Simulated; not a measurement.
# Lattice dynamics of BeSe (F-43m), part 3 of 3

How does BeSe (F-43m) vibrate, and is this structure a minimum?

DFT LDA, scalar-relativistic, plane waves, PAW; PAW set soft_1.

So far, highest frequency on the path or at a solved wavevector (cm⁻¹): step 5 (phonons on a q mesh) 622. The relaxed cell has a = 5.081 Å (conventional setting).

The database entry behind the starting cell differs from later determinations by our own check (about 1.3 % short), so it need not match the best structure at ambient conditions.

**6. Finite displacements in a supercell**

Finite displacements in a 2×2×2 supercell give force constants from forces alone. They are exact at the wavevectors that the supercell holds, where they check the linear-response result.

Input file input.yaml:

```yaml
crystal:
  lattice:
    - [0.0, 2.5406215856, 2.5406215856]
    - [2.5406215856, 0.0, 2.5406215856]
    - [2.5406215856, 2.5406215856, 0.0]
  atoms:
    - { symbol: Be, position: [0.0, 0.0, 0.0] }
    - { symbol: Se, position: [0.25, 0.25, 0.25] }
kpoints:
  mp_grid: { grid: [12, 12, 12] }
hamiltonian:
  xc: lda
  pseudopotentials: { kind: paw, paw: { folder: soft_1 }, xc_functional: pbe }
scf:
  occupations: { method: fixed }
output:
  eigenvalues: true
phonons:
  method: fd
  supercell: [2, 2, 2]
  temperatures: { t_max: 1000, t_step: 50 }
  qpath:
    path:
      - [[0.0, 0.0, 0.0], [-0.5, -0.5, 0.0], [-0.375, -0.375, 0.25]]
      - [[-0.375, 0.0, 0.375], [0.0, 0.0, 0.0], [0.0, 0.0, 0.5], [-0.5, -0.25, 0.25], [-0.5, -0.5, 0.0]]
    npoints: 10
  non_analytic_term:
    high_frequency_dielectric_tensor: [[6.114, 0.0, 0.0], [0.0, 6.114, 0.0], [0.0, 0.0, 6.114]]
    born_effective_charges:
      - { species: Be, tensor: [[1.4841, 0.0, 0.0], [0.0, 1.4841, 0.0], [0.0, 0.0, 1.4841]] }
      - { species: Se, tensor: [[-1.4841, 0.0, 0.0], [0.0, -1.4841, 0.0], [0.0, 0.0, -1.4841]] }
    source: "zone-centre run at this cell"
```

Launch:

```console
$ dft run input.yaml --threads 4 --pin off --max-ram 10240MiB --backend cpu --events-out ev --progress --plain --runs-dir out
```

Numbers of over 12 decimals in the logs are rounded to 6 here.

What it wrote:

```text
[...]
Crystal: 16 atoms, lattice volume = 262.386 Å³
Basis set: ecut = 420 eV, 5065 PW (Γ)
Bands: 88, of which v1, the nominal top of the filled ones, is band 72 counted from 1 (71 counted from 0)
Symmetry: 192 space group operations
k-points: 16 of 216 (time reversal used)
[...]
SCF iter   1: F=—  HF=-43785.141873 eV  |F-HF|=—  |Δ(HF+E_count)|=         —  Δρ=1.67e-7  dr2=4.68e-11  ethr=1.00e-12  ⟨swp⟩=3.0  Hψ=3604  notcnv=0
[...]
SCF iter   2: F=-43785.141873 eV  HF=-43785.141873 eV  |F-HF|=1.46e-11  |Δ(HF+E_count)|=  1.46e-11  Δρ=8.74e-8  dr2=1.39e-11  ethr=1.00e-12  ⟨swp⟩=3.2  Hψ=3795  notcnv=0
SCF 1 converged in 2 iterations: F = -43785.141873 eV  dr2 = 1.39e-11
[...]
Symmetry: 6 space group operations
k-points: 32 of 216 (time reversal used)
[...]
SCF iter   7: F=-43785.141846 eV  HF=-43785.141846 eV  |F-HF|=0.00e0  |Δ(HF+E_count)|=  7.28e-12  Δρ=2.46e-8  dr2=1.13e-12  ethr=1.00e-12  ⟨swp⟩=4.3  Hψ=12490  notcnv=0
SCF 2 converged in 7 iterations: F = -43785.141846 eV  dr2 = 1.13e-12
[...]
SCF iter   3: F=-43785.141846 eV  HF=-43785.141846 eV  |F-HF|=0.00e0  |Δ(HF+E_count)|=  2.18e-11  Δρ=2.87e-8  dr2=1.85e-12  ethr=1.00e-12  ⟨swp⟩=4.9  Hψ=12812  notcnv=0
SCF 3 converged in 3 iterations: F = -43785.141846 eV  dr2 = 1.85e-12
[...]
SCF iter   7: F=-43785.141840 eV  HF=-43785.141840 eV  |F-HF|=7.28e-12  |Δ(HF+E_count)|=  2.18e-11  Δρ=2.80e-8  dr2=2.27e-12  ethr=1.00e-12  ⟨swp⟩=4.1  Hψ=12249  notcnv=0
SCF 4 converged in 7 iterations: F = -43785.141840 eV  dr2 = 2.27e-12
[...]
SCF iter   3: F=-43785.141840 eV  HF=-43785.141840 eV  |F-HF|=0.00e0  |Δ(HF+E_count)|=  1.16e-10  Δρ=5.06e-8  dr2=3.04e-12  ethr=1.00e-12  ⟨swp⟩=4.8  Hψ=12708  notcnv=0
SCF 5 converged in 3 iterations: F = -43785.141840 eV  dr2 = 3.04e-12
[...]
SCF converged after 2 iterations
Free energy (F): -43785.141873 eV
[...]
Internal energy: -43785.141873 eV  (E = F + TS)
E sigma→0 (E₀):  -43785.141873 eV
Fermi energy:    6.906950 eV
[...]
--- Band table (eV; the first three rows and the last of 16) ---
  k-point 0: bands = [... 68 lower, 5.7738, 6.9069, 6.9069, 6.9069, 9.3098, 9.3098, 9.3098, 11.0541, ... 12 higher]
  k-point 1: bands = [... 68 lower, 5.8299, 6.2035, 6.7997, 6.7997, 9.6266, 9.6266, 9.6266, 11.3098, ... 12 higher]
  k-point 2: bands = [... 68 lower, 5.9932, 5.9932, 6.5409, 6.5409, 10.2390, 10.2390, 10.2390, 11.3498, ... 12 higher]
  k-point 15: bands = [... 68 lower, 5.4755, 5.4755, 5.8003, 5.8003, 11.0557, 11.0557, 11.9109, 11.9109, ... 12 higher]
--- Phonons: 4 displaced members + reference (amplitude 0.0025 Å, Σ member SCF iterations 20) ---
  symmetry images taken by strict's conditions (phonons.symmetry_images: auto; settled by the asymmetry read); asymmetry of the core-correction force 3.1e-7 eV/Å at the most on a site, 4.3e-6 eV/Å summed over every site of the supercell
  ASR residual: 5.016e-4 → 0.000e0 eV/Å²; symmetrization residual: 4.074e-5 eV/Å²
  largest component of a force at the reference: 1.2e-16 eV/Å
  ASR residual per site (eV/Å²): 4.74e-5 5.02e-4
  Γ frequencies (cm⁻¹): 0.00 0.00 0.00 522.00 522.00 522.00
[...]
```

It took 35 s on 4 threads of AMD EPYC 7R13 (Zen 3), shared host; peak memory 1.2 GiB.

This step gave:

```yaml
atoms_in_the_supercell: 16
sum_rule_residual_before_enforcement: 5.02e-4 eV/Å²
highest_optical_mode_at_the_zone_centre_no_lo_to_term: 522 cm⁻¹
lowest_optical_zone_centre_mode: 522 cm⁻¹
```

Interpolated from a 2×2×2 supercell, rough between the solved points, with the LO-TO term (at Γ the limit along the path; where Γ stands inside the path, tables give the limit on arrival). Phonon branches along the path, in cm⁻¹:

| point | branch 1 | branch 2 | branch 3 | branch 4 | branch 5 | branch 6 |
| --- | --- | --- | --- | --- | --- | --- |
| Γ | 0 | 0 | 0 | 522 | 522 | 582 |
| halfway | 95 | 95 | 162 | 502 | 502 | 602 |
| X | 139 | 139 | 224 | 479 | 479 | 622 |
| halfway | 136 | 152 | 220 | 482 | 488 | 612 |
| U | 129 | 173 | 210 | 490 | 511 | 586 |
| jump to K | 129 | 173 | 210 | 490 | 511 | 586 |
| halfway | 80 | 118 | 167 | 515 | 516 | 577 |
| Γ | 0 | 0 | 0 | 522 | 522 | 582 |
| halfway | 70 | 70 | 158 | 516 | 516 | 581 |
| L | 99 | 99 | 222 | 510 | 510 | 580 |
| halfway | 118 | 151 | 213 | 499 | 531 | 564 |
| W | 157 | 162 | 206 | 482 | 547 | 557 |
| halfway | 148 | 150 | 216 | 481 | 501 | 602 |
| X | 139 | 139 | 224 | 479 | 479 | 622 |

The phonon branches as a text plot (rows in cm⁻¹):

```
    609 |      **********                                     ***
    583 |******          **     *********************       **
    557 |                  *****                     *******
    531 |**                ***** **********         *****  **
    505 |  ******       *************      *************     **
    480 |        **********                             *********
    454 |
    428 |
    402 |
    376 |
    350 |
    324 |
    298 |
    272 |
    246 |
    220 |         *********                    *********    *****
    194 |       **         *****              *         ****
    168 |      *        ******* *           **         ******
    143 |    **   ********     * *         *         ** **  *****
    117 |   *   **        ***** * **               *****
     91 |    ***               ***  *     *  *******
     65 |  **                    ***     * **
     39 | **                      ****  ***
     13 |**                          ****
         Γ           X  U|K            Γ         L        W     X
```

The phonon density of states has structure finer than the step of the table below, so its rows give means over 20 cm⁻¹, whole bins alone (the curve runs from 2.5 to 622 cm⁻¹). Peaks (cm⁻¹: height): 137.5: 0.0273, 207.5: 0.0515, 512.5: 0.0622, 582.5: 0.0341.

Tetrahedra on a 22×22×22 mesh, mean over bins of 5 cm-1. Interpolated from a 2×2×2 supercell, rough between the solved points. The phonon density of states by wavenumber; means over each step:

| wavenumber (cm⁻¹) | phonon density of states (1/cm⁻¹/cell) |
| --- | --- |
| 20 | 4.2e-4 |
| 40 | 0.00173 |
| 60 | 0.00427 |
| 80 | 0.00917 |
| 100 | 0.0208 |
| 120 | 0.0262 |
| 140 | 0.0239 |
| 160 | 0.0181 |
| 180 | 0.00874 |
| 200 | 0.0230 |
| 220 | 0.0136 |
| 240 | 0 |
| 260 | 0 |
| 280 | 0 |
| 300 | 0 |
| 320 | 0 |
| 340 | 0 |
| 360 | 0 |
| 380 | 0 |
| 400 | 0 |
| 420 | 0 |
| 440 | 0 |
| 460 | 0 |
| 480 | 0.0125 |
| 500 | 0.0402 |
| 520 | 0.0402 |
| 540 | 0.00716 |
| 560 | 0.0113 |
| 580 | 0.0264 |
| 600 | 0.00998 |

At Γ the two methods differ by at most 0.0 cm⁻¹.

**7. Results**

| Property | Result |
| --- | --- |
| space group after relaxation (within 0.01 Å) | F-43m |
| volume per atom | 16.4 Å³ |
| gap on the k-mesh | 2.40 eV |
| highest optical mode at the zone centre (no LO-TO term) | 522 cm⁻¹ |
| top of the zone-centre spectrum with the field | 582 cm⁻¹ |
| lowest optical zone-centre mode | 522 cm⁻¹ |
| mean high-frequency dielectric constant | 6.11 |
| mean static dielectric constant | 7.61 |
| largest Born charge (third of the trace) | 1.48 e |
| lowest mode on the q mesh (acoustic modes at Γ apart) | 77.5 cm⁻¹ |
| highest frequency on the path or at a solved wavevector | 622 cm⁻¹ |
| zero-point energy per atom | 62.6 meV |
| heat capacity at 300 K | 19.5 J/(mol atoms K) |
| vibrational entropy at 300 K | 21.4 J/(mol atoms K) |
| Debye temperature (second moment) | 719 K |
| imaginary modes on the 4×4×4 q mesh | none |

**Reading.** The structure is a minimum as far as tested: no mode is imaginary at the 8 irreducible wavevectors of the 4×4×4 mesh, and the softest away from the acoustic zeros lies at 78 cm⁻¹. Without the field, the optical modes at Γ form one degenerate level at 522 cm⁻¹. The highest mode in this list at Γ, 522.0 cm⁻¹, is mostly motion of Be (90 % of the kinetic energy). With the macroscopic field of the longitudinal modes the top of the zone-centre spectrum lies at 582 cm⁻¹, against 522 cm⁻¹ without it. Lattice motion raises the mean dielectric constant from 6.114 to 7.613. The strongest infrared line is at 522 cm⁻¹. On the path and the mesh, the widest gap between branches runs from 224 to 479 cm⁻¹. Finite displacements and linear response differ by 0.0 cm⁻¹ in the highest zone-centre mode. The program warns that the interpolation holds no quadrupole term, so branches close to Γ can be off in this crystal. The PAW files were made for PBE and serve the other functionals too. These are harmonic frequencies at zero temperature: anharmonic shifts, linewidths and thermal expansion are left out.

[Logs are printed without paths, hosts, clocks, repeated set-up lines and the standing remarks that a program may print on its own settings, such as how far it seeks lower states.]

[Hosts, paths, dates, database ids (printed as entryN), source tags and the programs' standing remarks are cut or masked in the printed files.]
